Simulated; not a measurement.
## Li3VO4 (Pmn2_1): the host for defect calculations

Aim: the runs on the perfect crystal Li3VO4 (Pmn2_1) that a defect calculation needs first.

Calculated with an electronic-structure code; plane-wave PAW DFT, LDA; single point of the host's primitive cell on a dense mesh, in the first sound run; inputs show where later runs differ.

### 1. The structure

Symmetry: Pmn2_1, No. 31, orthorhombic system. The conventional cell has a = 6.188 Å, b = 5.328 Å, c = 4.815 Å, α = 90.00°, β = 90.00°, γ = 90.00°. Nearest to Li lie 4 O at 1.90 to 1.93 Å. Nearest to Li lie 4 O at 1.93 to 1.94 Å. Nearest to V lie 4 O at 1.70 to 1.71 Å. Nearest to O lie 1 V at 1.71 Å and 3 Li at 1.91 to 1.93 Å. Nearest to O lie 1 V at 1.70 Å and 3 Li at 1.90 to 1.93 Å. Nearest to O lie 1 V at 1.70 Å and 3 Li at 1.92 to 1.94 Å. Farther neighbours and most contacts between anions are not listed.

### 2. Primitive cell on a dense mesh

A dense mesh gives the host's converged energy, against which the supercell's sampling is tested.

Contents of dense/input.yaml:

```yaml
crystal:
  lattice:
    - [6.1884963874, 0.0, 0.0]
    - [0.0, 5.3281040998, 0.0]
    - [0.0, 0.0, 4.8145778224]
  atoms:
    - { symbol: Li, position: [0.2474250016, 0.6671768595, 0.0108647606] }
    - { symbol: Li, position: [0.2525749984, 0.3328231405, 0.5108647606] }
    - { symbol: Li, position: [0.7474250016, 0.3328231405, 0.5108647606] }
    - { symbol: Li, position: [0.7525749984, 0.6671768595, 0.0108647606] }
    - { symbol: Li, position: [0.5, 0.1693585223, 0.0112903797] }
    - { symbol: Li, position: [0.0, 0.8306414777, 0.5112903797] }
    - { symbol: V, position: [0.0, 0.1689326888, 0.0014975619] }
    - { symbol: V, position: [0.5, 0.8310673112, 0.5014975619] }
    - { symbol: O, position: [0.2270664972, 0.3207498863, 0.1112662774] }
    - { symbol: O, position: [0.0, 0.1712201206, 0.6487197532] }
    - { symbol: O, position: [0.7729335028, 0.3207498863, 0.1112662774] }
    - { symbol: O, position: [0.2729335028, 0.6792501137, 0.6112662774] }
    - { symbol: O, position: [0.7270664972, 0.6792501137, 0.6112662774] }
    - { symbol: O, position: [0.5, 0.1352885852, 0.6100262291] }
    - { symbol: O, position: [0.0, 0.8647114148, 0.1100262291] }
    - { symbol: O, position: [0.5, 0.8287798794, 0.1487197532] }
basis:
  ecutwfc: 700
  xc_grid: 2
hamiltonian:
  xc: lda
kpoints:
  mp_grid: { grid: [5, 5, 6] }
scf:
  occupations: { method: fermi_dirac, width: 0.01 }
  max_iter: 80
```

On the command line:

```sh
$ dft run input.yaml --threads 4 --pin off --max-ram 7536MiB --backend cpu --events-out ev --progress --plain --runs-dir out
```

Numbers of over 12 decimals in the logs are rounded to 6 here.

The log of the run:

```text
Engine: dft, x86_64-unknown-linux-gnu
Pseudopotentials: kind: paw
Pseudopotential: Li, paw, valence charge 3, recommended cutoff 420 eV (normal), Li.paw
Pseudopotential: V, paw, valence charge 13, recommended cutoff 420 eV (normal), V.paw
Pseudopotential: O, paw, valence charge 6, recommended cutoff 420 eV (normal), O.paw
Functional definition: SPW92
  exchange = slater_x
  correlation = pw_c
Crystal: 16 atoms, lattice volume = 158.751 Å³
Basis set: ecut = 700 eV, 6705 PW (Γ), exchange–correlation on 108×96×90 points (8 copies of the dense FFT grid, shifted against one another)
Bands: 62, of which v1, the nominal top of the filled ones, is band 46 counted from 1 (45 counted from 0)
Symmetry: 4 space group operations
Space group: Pmn21 (ITA 31), of the structure as read, at distance tolerance 5.4e-5 Å
k-points: 36 of 150 (time reversal used)
Non-local potential: Li, projectors of the file, l = 0: 3, l = 1: 2, l = 2: 1
Non-local potential: V, projectors of the file, l = 0: 3, l = 1: 2, l = 2: 3, l = 3: 1
Non-local potential: O, projectors of the file, l = 0: 2, l = 1: 2, l = 2: 1
PAW form: soft (Blöchl's): semilocal exchange-correlation on the pseudo side does not see the compensation charge
PAW frozen core: V, regenerated for the run's functional, and the local potential with it (the file was generated under x = pbe(κ = 0.804, μ = 0.219515), c = pbe(β = 0.066725))
PAW frozen core: O, regenerated for the run's functional, and the local potential with it (the file was generated under x = pbe(κ = 0.804, μ = 0.219515), c = pbe(β = 0.066725))
PAW one-centre angular grid: Li, 110 points (default); XC on 64 Gauss nodes
PAW one-centre angular grid: V, 590 points (default); XC on 64 Gauss nodes
PAW one-centre angular grid: O, 110 points (default); XC on 64 Gauss nodes
Initial density: superposition of atomic densities (neutral atoms: chi_scale 0, normalization atom), corrected by the library's trained network
Initial wavefunctions: pseudopotential atomic-orbital guess
Functional: x = slater, c = lda
SCF iter   1: F=—  HF=-11391.675835 eV  |F-HF|=—  |Δ(HF+E_count)|=         —  Δρ=1.60e-2  dr2=3.58e-1  ethr=1.77e-3  ⟨swp⟩=6.2  Hψ=8003  notcnv=0  defer=59
preconditioner: auto → Resta (q_TF=auto, 2.491 Å⁻¹)  ε∞=4.9  [insulator: Δε(μ)=4.016 eV  Ē_g=11.864 eV  σ=0.010 eV  W_gap=1.00  n_scr=38 (ndim 8)  ℏωp=23.6 eV  f_vac=0.034  D(μ)=0.00/eV (n_scr^D=0)  ε∞_Penn≈4.9]
SCF iter   2: F=—  HF=-11391.593496 eV  |F-HF|=—  |Δ(HF+E_count)|=   8.23e-2  Δρ=1.11e-2  dr2=1.91e-1  ethr=3.89e-4  ⟨swp⟩=2.5  Hψ=3842  notcnv=0  defer=432
SCF iter   3: F=—  HF=-11391.568735 eV  |F-HF|=—  |Δ(HF+E_count)|=   2.48e-2  Δρ=5.21e-3  dr2=4.68e-2  ethr=2.08e-4  ⟨swp⟩=2.3  Hψ=2821  notcnv=0  defer=180
automatic band count: iteration 3 solves 55 bands in place of 62: the levels show a gap, and the empty bands left out lie too high to hold charge; the band table lists the bands solved (type scf.n_extra_bands for more)
SCF iter   4: F=—  HF=-11391.560972 eV  |F-HF|=—  |Δ(HF+E_count)|=   7.76e-3  Δρ=2.30e-3  dr2=8.99e-3  ethr=5.08e-5  ⟨swp⟩=2.1  Hψ=2702  notcnv=0  defer=180
SCF iter   5: F=—  HF=-11391.558950 eV  |F-HF|=—  |Δ(HF+E_count)|=   2.02e-3  Δρ=7.08e-4  dr2=8.48e-4  ethr=9.77e-6  ⟨swp⟩=2.0  Hψ=2758  notcnv=0  defer=180
SCF iter   6: F=—  HF=-11391.558828 eV  |F-HF|=—  |Δ(HF+E_count)|=   1.22e-4  Δρ=2.53e-4  dr2=9.45e-5  ethr=9.22e-7  ⟨swp⟩=2.0  Hψ=2979  notcnv=0  defer=180
SCF iter   7: F=—  HF=-11391.558867 eV  |F-HF|=—  |Δ(HF+E_count)|=   3.94e-5  Δρ=4.48e-5  dr2=2.52e-6  ethr=1.03e-7  ⟨swp⟩=2.0  Hψ=2642  notcnv=0  defer=180
SCF iter   8: F=—  HF=-11391.558869 eV  |F-HF|=—  |Δ(HF+E_count)|=   1.64e-6  Δρ=9.74e-6  dr2=1.92e-7  ethr=2.74e-9  ⟨swp⟩=2.5  Hψ=3051  notcnv=0  defer=180
SCF iter   9: F=-11391.558869 eV  HF=-11391.558869 eV  |F-HF|=5.38e-8  |Δ(HF+E_count)|=   1.01e-7  Δρ=6.08e-6  dr2=7.09e-8  ethr=1.73e-10  ⟨swp⟩=2.0  Hψ=3780  notcnv=0
SCF 1 converged in 9 iterations: F = -11391.558869 eV  dr2 = 7.09e-8
  greatest PAW one-centre occupation: 1.000 electrons in one spin orbital (limit 2), on the Li atom at site 2 (counted from 0), in its partial waves of l = 0
SCF converged after 9 iterations
Free energy (F): -11391.558869 eV
Harris-Foulkes:  -11391.558869 eV  (|F-HF|=5.38e-8)
Internal energy: -11391.558869 eV  (E = F + TS)
E sigma→0 (E₀):  -11391.558869 eV
Fermi energy:    5.332446 eV
--- Per-component energies (eV) ---
  E_band       = -1201.334579
  E_kinetic    = 2208.042951
  E_local      = -7072.733078  (includes V_loc(G=0)·N_el)
  E_nonlocal   = 112.657199
  E_hartree    = 2733.758278
  E_xc         = -905.814099
  E_vxc        = -1163.211007  (∫ρ·V_xc dr)
  E_paw        = -3407.668040  (= ΣΔE_a)
  E_vpaw       = -753.621370  (= ΣTr[D̂ρ^β])
  E_aug_tail   = 0.001659  (compensation charges beyond the density's cutoff)
  E_ewald      = -5061.271411
  E_core_change = 1.467671  (= ΣΔE_core)
  E_smearing   = -0.000000  (= −TS)
  E_closure    = 0.000000  (closes the sum)
  Σ components = -11391.558869   (vs F -11391.558869, Δ=0.00e0)
```

Wall time 3.9 s (4 threads of AMD EPYC 9R45, shared host); peak memory 1.1 GiB; 15 s of CPU time.

### 3. Self-consistent run

This step: plane-wave PAW DFT, LDA; single point of the defect-free supercell, a test of its k-points.

System of this step: Li3VO4 (Pmn2_1). The cell holds 64 atoms: 24 Li, 8 V and 32 O. Its edges and angles: a = 9.480 Å, b = 9.480 Å, c = 9.480 Å, α = 98.5°, β = 111.6°, γ = 119.0°.

Contents of pristine.sampling/input.yaml:

```yaml
crystal:
  lattice:
    - [-6.1884963874, 5.3281040998, 4.8145778224]
    - [6.1884963874, -5.3281040998, 4.8145778224]
    - [6.1884963874, 5.3281040998, -4.8145778224]
  atoms:
    - { symbol: Li, position: [0.3390208101, 0.1291448811, 0.4573009306] }
    - { symbol: Li, position: [0.3390208101, 0.6291448811, 0.9573009306] }
    - { symbol: Li, position: [0.8390208101, 0.1291448811, 0.9573009306] }
    - { symbol: Li, position: [0.8390208101, 0.6291448811, 0.4573009306] }
    - { symbol: Li, position: [0.4218439505, 0.3817198795, 0.2926990694] }
    - { symbol: Li, position: [0.4218439505, 0.8817198795, 0.7926990694] }
    - { symbol: Li, position: [0.9218439505, 0.3817198795, 0.7926990694] }
    - { symbol: Li, position: [0.9218439505, 0.8817198795, 0.2926990694] }
    - { symbol: Li, position: [0.4218439505, 0.1291448811, 0.040124071] }
    - { symbol: Li, position: [0.4218439505, 0.6291448811, 0.540124071] }
    - { symbol: Li, position: [0.9218439505, 0.1291448811, 0.540124071] }
    - { symbol: Li, position: [0.9218439505, 0.6291448811, 0.040124071] }
    - { symbol: Li, position: [0.3390208101, 0.3817198795, 0.709875929] }
    - { symbol: Li, position: [0.3390208101, 0.8817198795, 0.209875929] }
    - { symbol: Li, position: [0.8390208101, 0.3817198795, 0.209875929] }
    - { symbol: Li, position: [0.8390208101, 0.8817198795, 0.709875929] }
    - { symbol: Li, position: [0.090324451, 0.2556451898, 0.3346792611] }
    - { symbol: Li, position: [0.090324451, 0.7556451898, 0.8346792611] }
    - { symbol: Li, position: [0.590324451, 0.2556451898, 0.8346792611] }
    - { symbol: Li, position: [0.590324451, 0.7556451898, 0.3346792611] }
    - { symbol: Li, position: [0.1709659287, 0.2556451898, 0.9153207389] }
    - { symbol: Li, position: [0.1709659287, 0.7556451898, 0.4153207389] }
    - { symbol: Li, position: [0.6709659287, 0.2556451898, 0.4153207389] }
    - { symbol: Li, position: [0.6709659287, 0.7556451898, 0.9153207389] }
    - { symbol: V, position: [0.0852151253, 0.0007487809, 0.0844663444] }
    - { symbol: V, position: [0.0852151253, 0.5007487809, 0.5844663444] }
    - { symbol: V, position: [0.5852151253, 0.0007487809, 0.5844663444] }
    - { symbol: V, position: [0.5852151253, 0.5007487809, 0.0844663444] }
    - { symbol: V, position: [0.1662824365, 0.0007487809, 0.6655336556] }
    - { symbol: V, position: [0.1662824365, 0.5007487809, 0.1655336556] }
    - { symbol: V, position: [0.6662824365, 0.0007487809, 0.1655336556] }
    - { symbol: V, position: [0.6662824365, 0.5007487809, 0.6655336556] }
    - { symbol: O, position: [0.2160080819, 0.1691663873, 0.2739081917] }
    - { symbol: O, position: [0.2160080819, 0.6691663873, 0.7739081917] }
    - { symbol: O, position: [0.7160080819, 0.1691663873, 0.7739081917] }
    - { symbol: O, position: [0.7160080819, 0.6691663873, 0.2739081917] }
    - { symbol: O, position: [0.4099699369, 0.3243598766, 0.0856100603] }
    - { symbol: O, position: [0.4099699369, 0.8243598766, 0.5856100603] }
    - { symbol: O, position: [0.9099699369, 0.3243598766, 0.5856100603] }
    - { symbol: O, position: [0.9099699369, 0.8243598766, 0.0856100603] }
    - { symbol: O, position: [0.2160080819, 0.4420998901, 0.5468416946] }
    - { symbol: O, position: [0.2160080819, 0.9420998901, 0.0468416946] }
    - { symbol: O, position: [0.7160080819, 0.4420998901, 0.0468416946] }
    - { symbol: O, position: [0.7160080819, 0.9420998901, 0.5468416946] }
    - { symbol: O, position: [0.1452581956, 0.4420998901, 0.9760918083] }
    - { symbol: O, position: [0.1452581956, 0.9420998901, 0.4760918083] }
    - { symbol: O, position: [0.6452581956, 0.4420998901, 0.4760918083] }
    - { symbol: O, position: [0.6452581956, 0.9420998901, 0.9760918083] }
    - { symbol: O, position: [0.1452581956, 0.1691663873, 0.7031583054] }
    - { symbol: O, position: [0.1452581956, 0.6691663873, 0.2031583054] }
    - { symbol: O, position: [0.6452581956, 0.1691663873, 0.2031583054] }
    - { symbol: O, position: [0.6452581956, 0.6691663873, 0.7031583054] }
    - { symbol: O, position: [0.3726574072, 0.0550131146, 0.8176442926] }
    - { symbol: O, position: [0.3726574072, 0.5550131146, 0.3176442926] }
    - { symbol: O, position: [0.8726574072, 0.0550131146, 0.3176442926] }
    - { symbol: O, position: [0.8726574072, 0.5550131146, 0.8176442926] }
    - { symbol: O, position: [0.487368822, 0.0550131146, 0.4323557074] }
    - { symbol: O, position: [0.487368822, 0.5550131146, 0.9323557074] }
    - { symbol: O, position: [0.987368822, 0.0550131146, 0.9323557074] }
    - { symbol: O, position: [0.987368822, 0.5550131146, 0.4323557074] }
    - { symbol: O, position: [0.4887498163, 0.3243598766, 0.6643899397] }
    - { symbol: O, position: [0.4887498163, 0.8243598766, 0.1643899397] }
    - { symbol: O, position: [0.9887498163, 0.3243598766, 0.1643899397] }
    - { symbol: O, position: [0.9887498163, 0.8243598766, 0.6643899397] }
basis:
  ecutwfc: 700
  xc_grid: 2
hamiltonian:
  xc: lda
kpoints:
  mp_grid: { grid: [1, 1, 1] }
scf:
  occupations: { method: fermi_dirac, width: 0.01 }
  max_iter: 80
```

The log of the run:

```text
[...]
Crystal: 64 atoms, lattice volume = 635.003 Å³
Basis set: ecut = 700 eV, 26733 PW (Γ), exchange–correlation on 180×180×180 points (8 copies of the dense FFT grid, shifted against one another)
Bands: 248, of which v1, the nominal top of the filled ones, is band 184 counted from 1 (183 counted from 0)
Symmetry: 16 space group operations
[...]
k-points: 1
[...]
SCF iter   1: F=—  HF=-45566.631443 eV  |F-HF|=—  |Δ(HF+E_count)|=         —  Δρ=1.59e-2  dr2=1.42e0  ethr=1.77e-3  ⟨swp⟩=6.0  Hψ=833  notcnv=0  defer=30
[...]
SCF iter   9: F=-45566.165919 eV  HF=-45566.165920 eV  |F-HF|=2.23e-7  |Δ(HF+E_count)|=   3.21e-7  Δρ=6.14e-6  dr2=2.90e-7  ethr=1.73e-10  ⟨swp⟩=2.0  Hψ=401  notcnv=0
SCF 1 converged in 9 iterations: F = -45566.165919 eV  dr2 = 2.90e-7
[...]
SCF converged after 9 iterations
Free energy (F): -45566.165919 eV
[...]
Internal energy: -45566.165919 eV  (E = F + TS)
E sigma→0 (E₀):  -45566.165919 eV
Fermi energy:    5.322538 eV
[...]
```

It took 2.2 s on 4 threads; peak memory 1.5 GiB.

This step gave:

```yaml
energy_over_dense_mesh: 0.001087 eV/atom
```

(Continued in part 2 of 3.)

[Logs are printed without paths, hosts, clocks, repeated set-up lines and the standing remarks that a program may print on its own settings, such as how far it seeks lower states.]

[Hosts, paths, dates, database ids (printed as entryN), source tags and the programs' standing remarks are cut or masked in the printed files.]

[Runs of the host that timed out are not shown.]

[For some hosts the program warned that the k-mesh of the response run may be too coarse for force constants and the static dielectric constant; such warnings are not always shown.]
